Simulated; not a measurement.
**CeAg: parallel and opposed starts**

Wanted: the moments of CeAg and the energy of each order that was tried.

Calculated with an electronic-structure code; PBE with U = 6 eV on Ce f; plane-wave spin-polarised DFT, collinear, default PAW files, self-consistent single point.

In doubt: a part-filled 4f shell, where there is one, can sit in one of many states, so energies may not be the lowest and differences between runs may mislead.

## Step 1: Set-up

Symmetry: P4/mmm, No. 123, tetragonal system. The conventional cell has a = 3.739 Å, b = 3.739 Å, c = 3.811 Å, α = 90.00°, β = 90.00°, γ = 90.00°. Nearest to Ce lie 8 Ag at 3.26 Å. Ag has 8 Ce at 3.26 Å nearest. Farther neighbours are not listed.

## Step 2: Start 1: ferro +

The first start has every moment pointing the same way.

Contents of input.yaml:

```yaml
crystal:
  lattice:
    - [3.739, 0.0, 0.0]
    - [0.0, 3.739, 0.0]
    - [0.0, 0.0, 3.811]
  atoms:
    - { symbol: Ce, position: [0.5, 0.5, 0.5], spin: 1.0 }
    - { symbol: Ag, position: [0.0, 0.0, 0.0] }
magnetization:
  spin_polarized: true
kpoints:
  mp_grid: { grid: [10, 10, 10] }
hamiltonian:
  xc: pbe
  hubbard: { sites: [{ species: Ce, l: f, u_eff: 6.0 }] }
scf:
  occupations: { method: fermi_dirac, width: 0.15 }
  lower_state_search: "off"
checkpoint:
  write: ground.run
  compress: false
  write_wavefunctions: false
  write_every: 100000
output:
  write_density: true
  write_potential: true
  elf: true
  volumetric_format: npy
```

Started as:

```
> dft run input.yaml --threads 2 --pin off --max-ram 5120MiB --backend cpu --events-out ev --progress --plain --runs-dir out
```

Numbers of over 12 decimals in the logs are rounded to 6 here.

The log of the run:

```text
Ce: projections on atomic orbitals take those of the free atom [Kr 4d10] 4f1 5s2 5p6 5d1 6s2, of charge +0.00 (hamiltonian.pseudopotentials.projection_atoms); the dataset's partial waves leave at most 1.4e-5 of an orbital's norm unspanned inside its sphere
Ag: projections on atomic orbitals take those of the free atom [Ar 3d10] 4s2 4p6 4d10 5s1, of charge +0.00 (hamiltonian.pseudopotentials.projection_atoms); the dataset's partial waves leave at most 1.2e-5 of an orbital's norm unspanned inside its sphere
band count auto-derived: 26, from the close of a first SCF at 20 (N_el = 31.0; filled up to band 16; 20 by the electrons, moments and atoms)
Engine: dft, aarch64-unknown-linux-gnu
Pseudopotentials: kind: paw
Pseudopotential: Ce, paw, valence charge 12, recommended cutoff 420 eV (normal), Ce.paw
Pseudopotential: Ag, paw, valence charge 19, recommended cutoff 420 eV (normal), Ag.paw
Functional definition: PBE
  parameter kappa = 0.804
  parameter beta = 0.066725
  exchange = pbe_x(kappa = kappa, mu = beta*pi^2/3)
  correlation = pbe_c(beta = beta)
Crystal: 2 atoms, lattice volume = 53.278 Å³
Basis set: ecut = 420 eV, 1029 PW (Γ)
Bands: 20, of which v1, the nominal top of the filled ones, is band 16 counted from 1 (15 counted from 0)
Symmetry: 16 space group operations
Space group: P4/mmm (ITA 123), of the structure as read, at distance tolerance 3.8e-5 Å
Magnetic group: BNS 123.339 (UNI 999), of the structure as read, at distance tolerance 3.8e-5 Å
k-points: 126 of 1000
Non-local potential: Ce, projectors of the file, l = 0: 3, l = 1: 2, l = 2: 2, l = 3: 3
Non-local potential: Ag, projectors of the file, l = 0: 3, l = 1: 2, l = 2: 2, l = 3: 1
PAW form: soft (Blöchl's): semilocal exchange-correlation on the pseudo side does not see the compensation charge
PAW one-centre angular grid: Ce, 590 points (default); XC on 64 Gauss nodes
PAW one-centre angular grid: Ag, 590 points (default); XC on 64 Gauss nodes
Initial density: superposition of atomic densities (chi_scale 0.1, normalization cell, long waves kept (reshape's long-wave potential 0.00 eV rms))
Starting moments: Σ|m| = 1 μB on 1 of 2 sites
Initial wavefunctions: pseudopotential atomic-orbital guess
Functional: x = pbe(κ = 0.804, μ = 0.219515), c = pbe(β = 0.066725)
SCF iter   1: F=—  HF=-14169.620269 eV  |F-HF|=—  |Δ(HF+E_count)|=         —  Δρ=1.08e-1 (↑1.08e-1 ↓1.03e-1)  dr2=1.60e1  dr2_m=1.64e-1  M=0.340 μB ∫|m|=0.352 μB  β_m=0.30  ethr=3.10e-3  ⟨swp⟩=3.6  Hψ=21205  notcnv=0
preconditioner: auto → Kerker (q_TF=auto, 2.493 Å⁻¹)  [metal: Δε(μ)=0.014 eV  Ē_g=9.695 eV  σ=0.150 eV  W_gap=0.02  n_scr=18 (ndim 8)  ℏωp=23.3 eV  f_vac=0.001  D(μ)=2.33/eV (n_scr^D=18)]
spin=Collinear: Kerker preconditioning applied to the charge; magnetization (m = ρ↑ − ρ↓) channel mixes plain (no charge-response kernel on spin).
SCF iter   2: F=—  HF=-14166.087819 eV  |F-HF|=—  |Δ(HF+E_count)|=    3.53e0  Δρ=7.25e-2 (↑7.25e-2 ↓6.88e-2)  dr2=6.36e0  dr2_m=8.51e-2  M=0.299 μB ∫|m|=0.304 μB  β_m=0.30  ethr=3.10e-3  ⟨swp⟩=4.6  Hψ=14817  notcnv=0  defer=3
SCF iter   3: F=—  HF=-14165.141570 eV  |F-HF|=—  |Δ(HF+E_count)|=   9.46e-1  Δρ=2.20e-1 (↑2.20e-1 ↓2.38e-2)  dr2=2.52e1  dr2_m=6.36e0  M=2.338 μB ∫|m|=2.353 μB  β_m=1.00  ethr=3.10e-3  ⟨swp⟩=9.3  Hψ=24957  notcnv=1  defer=76
SCF iter   4: F=—  HF=-14163.097716 eV  |F-HF|=—  |Δ(HF+E_count)|=    2.04e0  Δρ=4.37e-2 (↑4.20e-2 ↓4.37e-2)  dr2=9.37e-1  dr2_m=6.67e-1  M=1.333 μB ∫|m|=1.336 μB  β_m=0.30  ethr=3.10e-3  ⟨swp⟩=4.0  Hψ=16016  notcnv=0
SCF iter   5: F=—  HF=-14163.702875 eV  |F-HF|=—  |Δ(HF+E_count)|=   6.05e-1  Δρ=2.25e-2 (↑2.18e-2 ↓2.25e-2)  dr2=1.00e-2  dr2_m=2.35e-1  M=1.077 μB ∫|m|=1.080 μB  β_m=0.30  ethr=3.02e-3  ⟨swp⟩=5.4  Hψ=12481  notcnv=6  defer=33
SCF iter   6: F=—  HF=-14163.977956 eV  |F-HF|=—  |Δ(HF+E_count)|=   2.75e-1  Δρ=2.18e-2 (↑2.18e-2 ↓1.36e-2)  dr2=7.68e-2  dr2_m=1.48e-1  M=0.985 μB ∫|m|=0.987 μB  β_m=0.30  ethr=3.24e-5  ⟨swp⟩=4.6  Hψ=14236  notcnv=0  defer=11
SCF iter   7: F=—  HF=-14164.152447 eV  |F-HF|=—  |Δ(HF+E_count)|=   1.74e-1  Δρ=4.59e-2 (↑4.59e-2 ↓1.09e-2)  dr2=1.27e0  dr2_m=2.55e-1  M=1.480 μB ∫|m|=1.482 μB  β_m=1.00  ethr=3.24e-5  ⟨swp⟩=6.0  Hψ=14346  notcnv=0  defer=54
SCF iter   8: F=—  HF=-14164.242020 eV  |F-HF|=—  |Δ(HF+E_count)|=   8.96e-2  Δρ=3.46e-2 (↑3.46e-2 ↓1.61e-2)  dr2=1.18e0  dr2_m=7.83e-2  M=1.558 μB ∫|m|=1.560 μB  β_m=1.00  ethr=3.24e-5  ⟨swp⟩=5.2  Hψ=13911  notcnv=0  defer=32
SCF iter   9: F=—  HF=-14164.850882 eV  |F-HF|=—  |Δ(HF+E_count)|=   6.09e-1  Δρ=4.25e-2 (↑4.25e-2 ↓1.84e-2)  dr2=1.71e0  dr2_m=1.08e-1  M=1.644 μB ∫|m|=1.645 μB  β_m=1.00  ethr=3.24e-5  ⟨swp⟩=3.7  Hψ=10774  notcnv=0  defer=23
SCF iter  10: F=—  HF=-14165.274438 eV  |F-HF|=—  |Δ(HF+E_count)|=   4.24e-1  Δρ=2.20e-2 (↑2.20e-2 ↓1.99e-2)  dr2=5.12e-1  dr2_m=5.81e-2  M=1.456 μB ∫|m|=1.457 μB  β_m=0.30  ethr=3.24e-5  ⟨swp⟩=5.1  Hψ=13534  notcnv=0  defer=35
[...]
spin-set hold released at iteration 15 (site moments' squared step at or under half its running peak, from the soft ceiling on): the magnetisation degrees of freedom join the quasi-Newton model from the next iteration; the mixer history was flushed
[...]
SCF iter  18: F=—  HF=-14165.765118 eV  |F-HF|=—  |Δ(HF+E_count)|=   4.25e-4  Δρ=2.90e-4 (↑2.86e-4 ↓2.90e-4)  dr2=1.07e-4  dr2_m=3.11e-6  M=1.320 μB ∫|m|=1.321 μB  β_m=0.89  ethr=1.79e-6  ⟨swp⟩=2.4  Hψ=10035  notcnv=0  defer=4
SCF iter  19: F=—  HF=-14165.765142 eV  |F-HF|=—  |Δ(HF+E_count)|=   2.43e-5  Δρ=1.38e-4 (↑1.38e-4 ↓1.36e-4)  dr2=4.07e-5  dr2_m=3.52e-7  M=1.319 μB ∫|m|=1.320 μB  β_m=0.78  ethr=3.45e-7  ⟨swp⟩=2.5  Hψ=9506  notcnv=0
SCF iter  20: F=—  HF=-14165.765128 eV  |F-HF|=—  |Δ(HF+E_count)|=   1.38e-5  Δρ=4.06e-5 (↑4.06e-5 ↓3.59e-5)  dr2=2.92e-6  dr2_m=1.37e-7  M=1.319 μB ∫|m|=1.320 μB  β_m=0.89  ethr=1.31e-7  ⟨swp⟩=2.7  Hψ=9239  notcnv=0
SCF iter  21: F=—  HF=-14165.765130 eV  |F-HF|=—  |Δ(HF+E_count)|=   1.67e-6  Δρ=1.24e-5 (↑1.24e-5 ↓1.01e-5)  dr2=2.36e-7  dr2_m=2.73e-8  M=1.319 μB ∫|m|=1.320 μB  β_m=0.94  ethr=9.41e-9  ⟨swp⟩=2.5  Hψ=9284  notcnv=0  defer=1
SCF iter  22: F=-14165.765130 eV  HF=-14165.765130 eV  |F-HF|=3.56e-8  |Δ(HF+E_count)|=   2.26e-7  Δρ=5.48e-6 (↑5.48e-6 ↓4.89e-6)  dr2=5.65e-9  dr2_m=1.16e-8  M=1.320 μB ∫|m|=1.320 μB  ethr=3.23e-10  ⟨swp⟩=8.8  Hψ=27894  notcnv=0
SCF 1, on 20 bands, converged in 22 iterations: F = -14165.765130 eV; the run's SCF on all bands comes behind
  greatest PAW one-centre occupation: 1.001 electrons in one spin orbital (limit 2), on the Ag atom at site 1 (counted from 0), in its partial waves of l = 0
The result of the SCF on 20 bands, without forces or a stress, told ahead of the SCF on all bands, whose result is the run's:
SCF converged after 22 iterations
Magnetization: 1.3197 μB (16.1599 up, 14.8401 down)
Absolute magnetization: 1.3204 μB (∫|ρ↑−ρ↓|, with the PAW one-centre terms)
Spin contamination: 0.0600 ħ² per cell (⟨S²⟩ above its minimum at these occupations)
Per-site moments (μB) at R_I (Å): [(1.119111, 1.344332), (0.027879, 1.344332)]
Free energy (F): -14165.765130 eV
Harris-Foulkes:  -14165.765130 eV  (|F-HF|=3.56e-8)
Internal energy: -14165.610144 eV  (E = F + TS)
E sigma→0 (E₀):  -14165.687637 eV
Entropy (-TS):   -0.154986 eV (-77.493 meV/atom)
Fermi energy:    13.675729 eV
--- Per-component energies (eV) ---
  E_band       = -329.312212
  E_kinetic    = 895.109202
  E_local      = -3339.066253  (includes V_loc(G=0)·N_el)
  E_nonlocal   = 40.009197
  E_hartree    = 1466.941988
  E_xc         = -406.912548
  E_vxc        = -481.049898  (∫ρ·V_xc dr)
  E_hubbard    = 0.150371  (on-site DFT+U / exact-exchange correction)
  E_vhub       = -2.814159  (the Hubbard potential's part of the band-sum identity)
  E_paw        = -9380.614478  (= ΣΔE_a)
  E_vpaw       = -375.387601  (= ΣTr[D̂ρ^β])
  E_aug_tail   = 0.000313  (compensation charges beyond the density's cutoff)
  E_ewald      = -3441.227934
  E_smearing   = -0.154986  (= −TS)
  E_closure    = -0.000000  (closes the sum)
  Σ components = -14165.765130   (vs F -14165.765130, Δ=0.00e0)
--- Band table (eV; the first three rows and the last of 252) ---
  k-point 0 ↑: bands = [... 12 lower, 9.0520, 9.0860, 10.5496, 13.5447, 13.7469, 16.0287, 16.0287, 16.3845]
  k-point 1 ↑: bands = [... 12 lower, 9.0510, 9.0925, 10.5278, 13.5126, 13.8040, 16.0281, 16.0281, 16.3828]
  k-point 2 ↑: bands = [... 12 lower, 9.0492, 9.1098, 10.4785, 13.4260, 13.8336, 15.9973, 15.9973, 16.3784]
  k-point 125 ↓: bands = [... 12 lower, 9.4923, 11.9667, 12.1331, 12.1331, 14.7021, 16.5494, 16.5494, 17.2114]
Bands: 26, of which v1, the nominal top of the filled ones, is band 16 counted from 1 (15 counted from 0)
Initial density: handed on by an earlier stage of this run
Starting moments: Σ|m| = 1 μB on 1 of 2 sites; this step starts from the density that it was given
iter 1 solved again at ethr=4.61e-9 eV; its pass at ethr=3.10e-3 eV (dr2=1.43e-6 eV) is discarded
SCF iter   1: F=—  HF=-14165.765130 eV  |F-HF|=—  |Δ(HF+E_count)|=         —  Δρ=5.48e-6 (↑5.48e-6 ↓4.90e-6)  dr2=5.77e-9  dr2_m=1.16e-8  M=1.320 μB ∫|m|=1.320 μB  β_m=0.30  ethr=4.61e-9  ⟨swp⟩=4.8  Hψ=48277  notcnv=0
preconditioner: auto → Kerker (q_TF=auto, 2.493 Å⁻¹)  [metal: Δε(μ)=0.010 eV  Ē_g=10.705 eV  σ=0.150 eV  W_gap=0.02  n_scr=18 (ndim 8)  ℏωp=23.3 eV  f_vac=0.003  D(μ)=2.15/eV (n_scr^D=18)]
spin=Collinear: Kerker preconditioning applied to the charge; magnetization (m = ρ↑ − ρ↓) channel mixes plain (no charge-response kernel on spin).
iter 2 did not close the SCF: its close was put off for a magnetic moment that had not settled (scf_convergence_deferred on its scf_iter line)
SCF iter   2: F=-14165.765130 eV  HF=-14165.765130 eV  |F-HF|=3.02e-8  |Δ(HF+E_count)|=   3.77e-7  Δρ=4.89e-6 (↑4.89e-6 ↓4.27e-6)  dr2=2.76e-9  dr2_m=9.48e-9  M=1.320 μB ∫|m|=1.320 μB  β_m=0.65  ethr=1.86e-11  ⟨swp⟩=6.0  Hψ=22492  notcnv=0
SCF iter   3: F=-14165.765130 eV  HF=-14165.765130 eV  |F-HF|=6.66e-9  |Δ(HF+E_count)|=   7.38e-8  Δρ=2.46e-6 (↑2.46e-6 ↓2.04e-6)  dr2=1.04e-9  dr2_m=2.30e-9  M=1.320 μB ∫|m|=1.321 μB  ethr=8.89e-12  ⟨swp⟩=1.8  Hψ=18229  notcnv=0
SCF 2 converged in 3 iterations: F = -14165.765130 eV  dr2 = 1.04e-9
SCF converged after 25 iterations (22 of them on 20 bands)
Magnetization: 1.3202 μB (16.1601 up, 14.8399 down)
Absolute magnetization: 1.3208 μB (∫|ρ↑−ρ↓|, with the PAW one-centre terms)
Spin contamination: 0.0599 ħ² per cell (⟨S²⟩ above its minimum at these occupations)
Per-site moments (μB) at R_I (Å): [(1.119300, 1.344332), (0.027914, 1.344332)]
Free energy (F): -14165.765130 eV
Harris-Foulkes:  -14165.765130 eV  (|F-HF|=6.66e-9)
Internal energy: -14165.610159 eV  (E = F + TS)
E sigma→0 (E₀):  -14165.687644 eV
Entropy (-TS):   -0.154971 eV (-77.486 meV/atom)
Fermi energy:    13.675688 eV
--- Per-component energies (eV) ---
  E_band       = -329.313067
  E_kinetic    = 895.110098
  E_local      = -3339.067867  (includes V_loc(G=0)·N_el)
  E_nonlocal   = 40.009471
  E_hartree    = 1466.942886
  E_xc         = -406.912789
  E_vxc        = -481.050194  (∫ρ·V_xc dr)
  E_hubbard    = 0.150371  (on-site DFT+U / exact-exchange correction)
  E_vhub       = -2.814146  (the Hubbard potential's part of the band-sum identity)
  E_paw        = -9380.614707  (= ΣΔE_a)
  E_vpaw       = -375.388072  (= ΣTr[D̂ρ^β])
  E_aug_tail   = 0.000313  (compensation charges beyond the density's cutoff)
  E_ewald      = -3441.227934
  E_smearing   = -0.154971  (= −TS)
  E_closure    = 0.000000  (closes the sum)
  Σ components = -14165.765130   (vs F -14165.765130, Δ=0.00e0)
--- Band table (eV; the first three rows and the last of 252) ---
  k-point 0 ↑: bands = [... 12 lower, 9.0520, 9.0860, 10.5495, 13.5443, 13.7467, 16.0286, 16.0286, 16.3844, ... 6 higher]
  k-point 1 ↑: bands = [... 12 lower, 9.0509, 9.0925, 10.5277, 13.5122, 13.8037, 16.0280, 16.0280, 16.3827, ... 6 higher]
  k-point 2 ↑: bands = [... 12 lower, 9.0491, 9.1097, 10.4784, 13.4256, 13.8333, 15.9972, 15.9972, 16.3782, ... 6 higher]
  k-point 125 ↓: bands = [... 12 lower, 9.4923, 11.9668, 12.1332, 12.1332, 14.7021, 16.5494, 16.5494, 17.2114, ... 6 higher]
Occupation matrices written to <dir>
```

Wall time 29 s (2 threads of Arm Neoverse V2, shared host); peak memory 0.58 GiB; 57 s of CPU time.

Site moment by atom:

| atom | site moment (μB) |
| --- | --- |
| Ce1 | 1.12 |
| Ag2 | 0.03 |

The run ends ferromagnetic, with moments up to 1.12 μB.

Spin density in the ac plane at fractional y = 0.000, with atoms of Ag within 0.2 Å of it.

Values in units of 1e-2 e/Å³, 14 rows by 14 columns, each cell a mean:
```
1.2 0.9 0.8 0.3 0.1 0.1 0.2 0.2 0.2 0.1 0.1 0.4 0.8 1.0
1.2 0.6 0.2 0.1 0.1 0.2 0.3 0.3 0.2 0.2 0.1 0.1 0.2 0.7
0.5 0.2 0.1 0.1 0.2 0.4 0.5 0.5 0.4 0.3 0.2 0.1 0.1 0.3
0.1 0.1 0.1 0.3 0.4 0.6 0.8 0.8 0.7 0.6 0.4 0.2 0.1 0.1
0.1 0.1 0.2 0.4 0.6 0.9 1.1 1.2 1.0 0.8 0.5 0.3 0.2 0.1
0.1 0.2 0.3 0.5 0.7 1.1 1.4 1.5 1.3 1.0 0.7 0.4 0.2 0.1
0.1 0.2 0.3 0.5 0.8 1.2 1.5 1.6 1.4 1.1 0.7 0.4 0.3 0.2
0.1 0.2 0.3 0.5 0.8 1.1 1.4 1.5 1.4 1.0 0.7 0.4 0.2 0.2
0.1 0.1 0.2 0.4 0.6 1.0 1.2 1.3 1.2 0.9 0.6 0.3 0.2 0.1
0.1 0.1 0.2 0.3 0.5 0.7 0.9 0.9 0.8 0.6 0.4 0.2 0.1 0.1
0.3 0.2 0.1 0.2 0.3 0.4 0.5 0.6 0.5 0.4 0.3 0.1 0.1 0.2
1.0 0.5 0.1 0.1 0.2 0.2 0.3 0.3 0.3 0.2 0.1 0.1 0.1 0.6
1.2 0.8 0.6 0.2 0.1 0.1 0.2 0.2 0.2 0.1 0.1 0.3 0.6 0.9
1.2 1.3 1.3 0.4 0.1 0.1 0.1 0.2 0.1 0.1 0.1 0.7 1.3 1.3
```
Columns run along a (3.7 Å), rows up along c (3.8 Å). Atoms in or near the plane, at fractional coordinates: Ag at (0.00, 0.00).

Valence density in the ac plane at fractional y = 0.000, with atoms of Ag within 0.2 Å of it. It is the smooth field of the valence electrons, not physical close to the nuclei.

Values in e/Å³, 14 rows by 14 columns, each cell a mean:
```
16 12  6  1  0  0  0  0  0  0  0  2  7 13
 9  6  3  1  0  0  0  0  0  0  0  1  4  7
 2  2  1  0  0  0  0  0  0  0  0  0  1  2
 1  0  0  0  0  0  0  0  0  0  0  0  0  0
 0  0  0  0  0  0  0  0  0  0  0  0  0  0
 0  0  0  0  0  0  0  0  0  0  0  0  0  0
 0  0  0  0  0  0  0  0  0  0  0  0  0  0
 0  0  0  0  0  0  0  0  0  0  0  0  0  0
 0  0  0  0  0  0  0  0  0  0  0  0  0  0
 0  0  0  0  0  0  0  0  0  0  0  0  0  0
 2  1  1  0  0  0  0  0  0  0  0  0  1  1
 6  4  2  1  0  0  0  0  0  0  0  1  3  5
14 11  5  1  0  0  0  0  0  0  0  2  6 12
20 15  7  2  0  0  0  0  0  0  1  3  9 16
```
Columns run along a (3.7 Å), rows up along c (3.8 Å). Atoms in or near the plane, at fractional coordinates: Ag at (0.00, 0.00).

ELF in the ac plane at fractional y = 0.000, with atoms of Ag within 0.2 Å of it. It is the smooth field of the valence electrons, not physical close to the nuclei.

Values, 14 rows by 14 columns, each cell a mean:
```
0.77 0.68 0.54 0.36 0.24 0.24 0.29 0.31 0.28 0.23 0.25 0.42 0.58 0.71
0.62 0.56 0.45 0.30 0.24 0.26 0.30 0.32 0.29 0.25 0.24 0.34 0.48 0.58
0.43 0.39 0.31 0.25 0.26 0.28 0.29 0.29 0.29 0.28 0.25 0.26 0.33 0.40
0.26 0.25 0.24 0.26 0.28 0.27 0.25 0.24 0.25 0.28 0.28 0.25 0.24 0.25
0.23 0.24 0.27 0.28 0.27 0.22 0.18 0.17 0.19 0.24 0.28 0.28 0.26 0.24
0.29 0.29 0.30 0.28 0.23 0.16 0.12 0.11 0.13 0.18 0.24 0.29 0.30 0.29
0.33 0.33 0.32 0.27 0.20 0.14 0.10 0.09 0.11 0.15 0.22 0.29 0.32 0.33
0.30 0.30 0.31 0.28 0.22 0.16 0.11 0.10 0.12 0.17 0.23 0.29 0.31 0.30
0.25 0.26 0.28 0.29 0.26 0.20 0.16 0.14 0.17 0.22 0.27 0.29 0.27 0.26
0.24 0.24 0.24 0.27 0.28 0.26 0.23 0.21 0.24 0.27 0.28 0.26 0.24 0.24
0.37 0.34 0.28 0.24 0.27 0.29 0.28 0.28 0.29 0.28 0.26 0.25 0.29 0.35
0.56 0.51 0.40 0.27 0.24 0.27 0.30 0.31 0.29 0.26 0.24 0.31 0.43 0.52
0.74 0.66 0.52 0.34 0.24 0.25 0.29 0.31 0.28 0.24 0.25 0.40 0.56 0.68
0.85 0.74 0.58 0.38 0.25 0.24 0.29 0.31 0.27 0.23 0.26 0.45 0.61 0.77
```
Columns run along a (3.7 Å), rows up along c (3.8 Å). Atoms in or near the plane, at fractional coordinates: Ag at (0.00, 0.00).

[end of part 1 of 2]

[Logs and program files are shortened in this print: banners, set-up blocks, solver, clock and traceback lines can be left out without a mark of their own.]

[Logs are printed without paths, hosts, clocks, repeated set-up lines and the standing remarks that a program may print on its own settings, such as how far it seeks lower states.]

[Hosts, paths, dates, database ids (printed as entryN), source tags and the programs' standing remarks are cut or masked in the printed files.]

[Where a cell is said to come from a database of computed structures, the database is the Materials Project.]
